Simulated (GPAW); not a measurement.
# GaP: convergence and level of theory in optics

Aim: to see which settings the spectrum of GaP depends on, and what each costs.

Calculated with GPAW 26.7.0; DFT, PBE, plane-wave PAW (GPAW data sets), scalar-relativistic, RPA, optical limit.

## 1. Set-up

Symmetry: F-43m, No. 216, cubic system. The conventional cell has a = 5.451 Å, b = 5.451 Å, c = 5.451 Å, α = 90.00°, β = 90.00°, γ = 90.00°. Nearest to Ga lie 4 P at 2.36 Å. P has 4 Ga at 2.36 Å nearest. Farther neighbours are not listed.

Coordinates:

```cif
data_structure
_symmetry_space_group_name_H-M 'F-43m'
_symmetry_Int_Tables_number 216
_cell_length_a 5.4505
_cell_length_b 5.4505
_cell_length_c 5.4505
_cell_angle_alpha 90.000
_cell_angle_beta 90.000
_cell_angle_gamma 90.000
_cell_volume 161.92
loop_
_atom_site_label
_atom_site_type_symbol
_atom_site_symmetry_multiplicity
_atom_site_Wyckoff_symbol
_atom_site_fract_x
_atom_site_fract_y
_atom_site_fract_z
_atom_site_occupancy
Ga1 Ga 4 a 0.00000 0.00000 0.00000 1
P1 P 4 c 0.25000 0.25000 0.25000 1
```

## 2. Ground state

The self-consistent density comes first; it also tells whether there is a gap, which decides the occupations and the need for a Drude term.

This step: DFT, PBE, plane-wave PAW (GPAW data sets), scalar-relativistic, ground state (GPAW 26.7.0).

gs.py reads:

```python
from ase import Atoms
from ase.dft.bandgap import bandgap
from gpaw import GPAW, PW, FermiDirac

atoms = Atoms(['Ga', 'P'],
              cell=[[0.000000000000, 2.725250000000, 2.725250000000],
                    [2.725250000000, 0.000000000000, 2.725250000000],
                    [2.725250000000, 2.725250000000, 0.000000000000]],
              scaled_positions=[[0.000000000000, 0.000000000000, 0.000000000000],
                                [0.750000000000, 0.750000000000, 0.750000000000]],
              pbc=[True, True, True])
atoms.calc = GPAW(mode=PW(500), xc='PBE', kpts={'size': (7, 7, 7), 'gamma': True},
                  occupations=FermiDirac(0.05), maxiter=150, txt='gs.txt')
print('energy (eV)', atoms.get_potential_energy())
print('Fermi level (eV)', atoms.calc.get_fermi_level())
print('valence electrons', atoms.calc.get_number_of_electrons())
print('gap (eV)', bandgap(atoms.calc, output=None)[0])
print('direct gap (eV)', bandgap(atoms.calc, direct=True, output=None)[0])
atoms.calc.write('gs.gpw')
```

Launch:

```
OMP_NUM_THREADS=1 python gs.py
```

Numbers of over 12 decimals in the logs are rounded to 6 here.

Log:

```text
__  _  _
 | _ |_)|_||  |
 |__||  | ||/\| - 26.7.0

Versions:
  Python: 3.12.14
  ASE:    3.29.0
  Numpy:  2.5.5
  Scipy:  1.18.1
  Libxc:  7.0.0

Input parameters:
  mode=PW(ecut=500.0),
  kpts=MonkhorstPack(size=(7, 7, 7), gamma=True),
  maxiter=150,
  occupations=Occupations(name='fermi-dirac', width=0.05, fixmagmom=False),
  xc=XC(name='PBE')

Diagonalizing LCAO Hamiltonian
Converting LCAO to pw mode

[...]
|          6 |         8.886 |     0.000 |
|          7 |         8.886 |     0.000 |

Gap: 1.613 eV
Transition (v -> c):
  (s=0, k=0, n=3, [0.00, 0.00, 0.00]) -> (s=0, k=16, n=4, [0.43, 0.43, 0.00])
Direct/indirect transitions are different
Direct gap: 1.894 eV
Transition at: (s=0, k=0, n=3, [0.00, 0.00, 0.00])

--- standard output ---
energy (eV) -9.033053
Fermi level (eV) 5.742265
valence electrons 8.0
gap (eV) 1.613326
direct gap (eV) 1.894437
[key lines of the parts left out:]
Converged in 8 steps
Free energy:      -9.033053
dipole moment: (-10.816895, -10.816895, -10.816895)  # |e|*Ang
```

Wall time 2.7 s (1 thread of Arm Neoverse V2, shared host); peak memory 0.13 GiB.

This step gave:

* energy: -9.033 eV
* Fermi energy: 5.742 eV
* gap on the k-mesh: 1.613 eV
* direct gap on the mesh: 1.894 eV
* electrons: 8

There is a gap, 1.61 eV on this mesh (points off the mesh can give less), so no carriers' term is needed.

## 3. Bands for the response

At the fixed density, many empty bands are solved on the mesh of the response, since the spectrum sums over them.

This step: DFT, PBE, plane-wave PAW (GPAW data sets), scalar-relativistic, bands at fixed density (GPAW 26.7.0).

nscf.py reads:

```python
from ase.dft.bandgap import bandgap
from gpaw import GPAW, FermiDirac

calc = GPAW('gs.gpw').fixed_density(kpts={'size': (11, 11, 11), 'gamma': True}, nbands=32, convergence={'bands': 26},
                                    occupations=FermiDirac(0.001), txt='nscf.txt')
print('gap (eV)', bandgap(calc, output=None)[0])
print('direct gap (eV)', bandgap(calc, direct=True, output=None)[0])
print('top band over the Fermi level (eV)', min(calc.get_eigenvalues(kpt=k)[25] for k in range(len(calc.get_ibz_k_points()))) - calc.get_fermi_level())
calc.write('full.gpw', mode='all')
```

Launch:

```
OMP_NUM_THREADS=1 python nscf.py
```

Log:

```text
Diagonalizing LCAO Hamiltonian
Converting LCAO to pw mode
convergence criteria:
- Maximum integral of absolute [eigenst]ate change: 4e-08 eV^2 / valence electron
maximum number of iterations: 150

SCF iterations
|iter     |      energy | eigst |  dens |
|iter:   1||             | +3.43 |       |
|iter:   2||             | +1.60 |       |
|iter:   3||             | -0.69 |       |
|iter:   4||             | -2.22 |       |
|iter:   5||             | -3.93 |       |
|iter:   6||             | -5.31 |       |
|iter:   7||             | -6.79 |       |
|iter:   8||             | -7.59c|       |
SCF steps: 8
  __  _  _
 | _ |_)|_||  |
 |__||  | ||/\| - 26.7.0

Versions:
  Python: 3.12.14
  ASE:    3.29.0
  Numpy:  2.5.5
  Scipy:  1.18.1
  Libxc:  7.0.0

Input parameters:
  mode=PW(ecut=500.0),
  convergence={'bands': 26},
  gpts=array([20, 20, 20]),
  kpts=MonkhorstPack(size=(11, 11, 11), gamma=True),
  maxiter=150,
  nbands=32,
  occupations=Occupations(name='fermi-dirac', width=0.001, fixmagmom=False),
  parallel={},
  xc=XC(name='PBE')

--- standard output ---
gap (eV) 1.625680
direct gap (eV) 1.894437
top band over the Fermi level (eV) 27.907888
```

It took 18 s on 1 thread; peak memory 0.17 GiB.

Read-outs, printed or worked out from the files:

| Quantity | Value |
| --- | --- |
| gap on the k-mesh | 1.626 eV |

## 4. Dielectric function, RPA

Transitions between filled and empty bands, summed over the zone, give the optical response, so mesh, band count and broadening shape it.

The induced potential is part of this response.

This step: DFT, PBE, plane-wave PAW (GPAW data sets), scalar-relativistic, RPA, optical limit (GPAW 26.7.0).

df.py reads:

```python
from gpaw.response.df import DielectricFunction

df = DielectricFunction('full.gpw', frequencies={'type': 'nonlinear', 'domega0': 0.03, 'omega2': 8},
                        ecut=60,
                        eta=0.2,
                        nbands=26,
                        txt='df.txt')
for direction in ['x']:
    df.get_dielectric_function(xc='RPA', direction=direction, filename=f'df_{direction}.csv')
```

Launch:

```
OMP_NUM_THREADS=1 python df.py
```

Log:

```text
Using integrator: PointIntegrator
NonLinearFrequencyDescriptor(from 0.000 to 44.848 eV, 451 points)
Nonperiodic BCs:  [False False False]
Using integrator: PointIntegrator
NonLinearFrequencyDescriptor(from 0.000 to 44.848 eV, 451 points)
Nonperiodic BCs:  [False False False]

Calculating chi0 body with:
    Ground state adapter containing:
    Number of spins: 1
    Number of kpoints: 1331
    Number of irreducible kpoints: 56
    Number of completely occupied states: 4
    Number of partially occupied states: 4

    Linear response parametrization:
    q_c: [0.0, 0.0, 0.0]
[...]
Calculating chi0 optical extensions with:
    Ground state adapter containing:
    Number of spins: 1
    Number of kpoints: 1331
    Number of irreducible kpoints: 56
    Number of completely occupied states: 4
    Number of partially occupied states: 4

    Linear response parametrization:
    Number of frequency points: 451
    Planewave cutoff: 60.0
    Number of bands: 26
    Number of planewaves: 51
    Broadening (eta): 0.2
Integrating chi0 head and wings.

Symmetries of q_c:
    Direct symmetries (Uq -> q): 24
    Indirect symmetries (TUq -> q): 24
In total 48 allowed symmetries.

56 groups of equivalent kpoints. 95.792637% reduction.

Integral kind: spectral function wings
```

Wall time 3.3 s (1 thread); peak memory 0.25 GiB.

Read-outs, printed or worked out from the files:

| Item | Value |
| --- | --- |
| electronic dielectric constant ε∞, mean over x, y and z (by symmetry where fewer were run) | 9.552 |
| main peak of Im epsilon, first axis | 4.463 eV |
| centre of weight of the strongest loss peak in the window | 17.27 eV |

The Im ε, E ∥ x has structure finer than the step of the table below, so its rows give means over 0.5 eV, whole bins alone (the curve runs from 0 to 21.9 eV). Peaks (eV: height): 4.47: 22.3, 5.32: 15.2.

Values under the direct gap are tails of Lorentzian lines. Table of Im ε, E ∥ x by photon energy; means over each step:

```csv
photon energy (eV),"Im ε, E ∥ x"
0.5,0.111
1.0,0.261
1.5,0.603
2.0,1.43
2.5,4.10
3.0,8.19
3.5,9.72
4.0,13.2
4.5,19.0
5.0,12.2
5.5,13.2
6.0,8.25
6.5,5.65
7.0,5.03
7.5,4.01
8.0,2.95
8.5,2.56
9.0,2.02
9.5,2.06
10.0,1.67
10.5,1.46
11.0,1.24
11.5,0.959
12.0,0.900
12.5,0.711
13.0,0.656
13.5,0.562
14.0,0.486
14.5,0.432
15.0,0.414
15.5,0.393
16.0,0.330
16.5,0.319
17.0,0.290
17.5,0.289
18.0,0.324
18.5,0.275
19.0,0.190
19.5,0.160
20.0,0.175
20.5,0.149
21.0,0.132
21.5,0.131
```

## 5. ALDA kernel

ALDA on top of RPA lets exchange and correlation respond too.

This step: DFT, PBE, plane-wave PAW (GPAW data sets), scalar-relativistic, linear-response TDDFT with the ALDA kernel, optical limit (GPAW 26.7.0).

df.py, as its differences from that of step 4:

```diff
@@ -8,2 +8,2 @@
 for direction in ['x']:
-    df.get_dielectric_function(xc='RPA', direction=direction, filename=f'df_{direction}.csv')
+    df.get_dielectric_function(xc='ALDA', direction=direction, filename=f'df_{direction}.csv')
```

Launch:

```
OMP_NUM_THREADS=1 python df.py
```

Log:

```text
Using integrator: PointIntegrator
NonLinearFrequencyDescriptor(from 0.000 to 44.848 eV, 451 points)
Nonperiodic BCs:  [False False False]
Using integrator: PointIntegrator
NonLinearFrequencyDescriptor(from 0.000 to 44.848 eV, 451 points)
Nonperiodic BCs:  [False False False]

Calculating chi0 body with:
    Ground state adapter containing:
    Number of spins: 1
    Number of kpoints: 1331
    Number of irreducible kpoints: 56
    Number of completely occupied states: 4
    Number of partially occupied states: 4

    Linear response parametrization:
    q_c: [0.0, 0.0, 0.0]
[...]
Calculating chi0 optical extensions with:
    Ground state adapter containing:
    Number of spins: 1
    Number of kpoints: 1331
    Number of irreducible kpoints: 56
    Number of completely occupied states: 4
    Number of partially occupied states: 4

    Linear response parametrization:
    Number of frequency points: 451
    Planewave cutoff: 60.0
    Number of bands: 26
    Number of planewaves: 51
    Broadening (eta): 0.2
Integrating chi0 head and wings.

Symmetries of q_c:
    Direct symmetries (Uq -> q): 24
    Indirect symmetries (TUq -> q): 24
In total 48 allowed symmetries.

56 groups of equivalent kpoints. 95.792637% reduction.

Integral kind: spectral function wings
```

It took 4.2 s on 1 thread; peak memory 0.47 GiB.

Numbers from this step:

| Property | Result |
| --- | --- |
| electronic dielectric constant ε∞, mean over x, y and z (by symmetry where fewer were run) | 10.15 |
| main peak of Im epsilon, first axis | 4.433 eV |
| centre of weight of the strongest loss peak in the window | 17.43 eV |

The Im ε has structure finer than the step of the table below, so its rows give means over 0.5 eV, whole bins alone (the curve runs from 0 to 21.9 eV). Peaks (eV: height): base run 4.47: 22.3, 5.32: 15.2; ALDA kernel 4.42: 24.3, 5.27: 15.9.

The runs together. The Im ε by photon energy; means over each step:

```csv
photon energy (eV),base run,ALDA kernel
0.5,0.111,0.122
1.0,0.261,0.287
1.5,0.603,0.661
2.0,1.43,1.57
2.5,4.10,4.58
3.0,8.19,9.13
3.5,9.72,11.1
4.0,13.2,15.3
4.5,19.0,20.5
5.0,12.2,13.1
5.5,13.2,13.1
6.0,8.25,7.96
6.5,5.65,5.64
7.0,5.03,4.99
7.5,4.01,3.82
8.0,2.95,2.83
8.5,2.56,2.47
9.0,2.02,1.99
9.5,2.06,2.03
10.0,1.67,1.60
10.5,1.46,1.43
11.0,1.24,1.17
11.5,0.959,0.918
12.0,0.900,0.843
12.5,0.711,0.663
13.0,0.656,0.614
13.5,0.562,0.527
14.0,0.486,0.454
14.5,0.432,0.405
15.0,0.414,0.392
15.5,0.393,0.365
16.0,0.330,0.307
16.5,0.319,0.304
17.0,0.290,0.265
17.5,0.289,0.269
18.0,0.324,0.277
18.5,0.275,0.219
19.0,0.190,0.152
19.5,0.160,0.137
20.0,0.175,0.149
20.5,0.149,0.124
21.0,0.132,0.115
21.5,0.131,0.111
```

ε∞ goes from 9.55 to 10.2, the main peak goes from 4.46 to 4.43 eV and the centre of weight of the strongest loss peak goes from 17.3 to 17.4 eV, at about the same cost with the bands' step included (this step alone took 4.2 s, against 3.3 s).

## 6. What came out

| Property | Result |
| --- | --- |
| electronic dielectric constant ε∞, mean over x, y and z (by symmetry where fewer were run) (RPA) | 9.55 |
| main peak of Im epsilon, first axis | 4.46 eV |
| centre of weight of the strongest loss peak in the window, first axis | 17.3 eV |

ε∞ moves in “ALDA kernel” (+6 %). On the mesh the gap is 1.63 eV and the least direct gap 1.89 eV, so on this mesh the band edges lie at different points. In the base spectrum excitons and phonon-assisted transitions are missing; PBE gaps are as a rule too small, which pulls the onset down and ε∞ up. The sum runs over mesh points, so small or evenly spaced maxima can still be ripples of the mesh.

[Machine, clock and banner lines and Python warnings are left out of the logs.]

[Logs are printed without paths, hosts, clocks, repeated set-up lines and the standing remarks that a program may print on its own settings, such as how far it seeks lower states.]

[Hosts, paths, dates, database ids (printed as entryN), source tags and the programs' standing remarks are cut or masked in the printed files.]
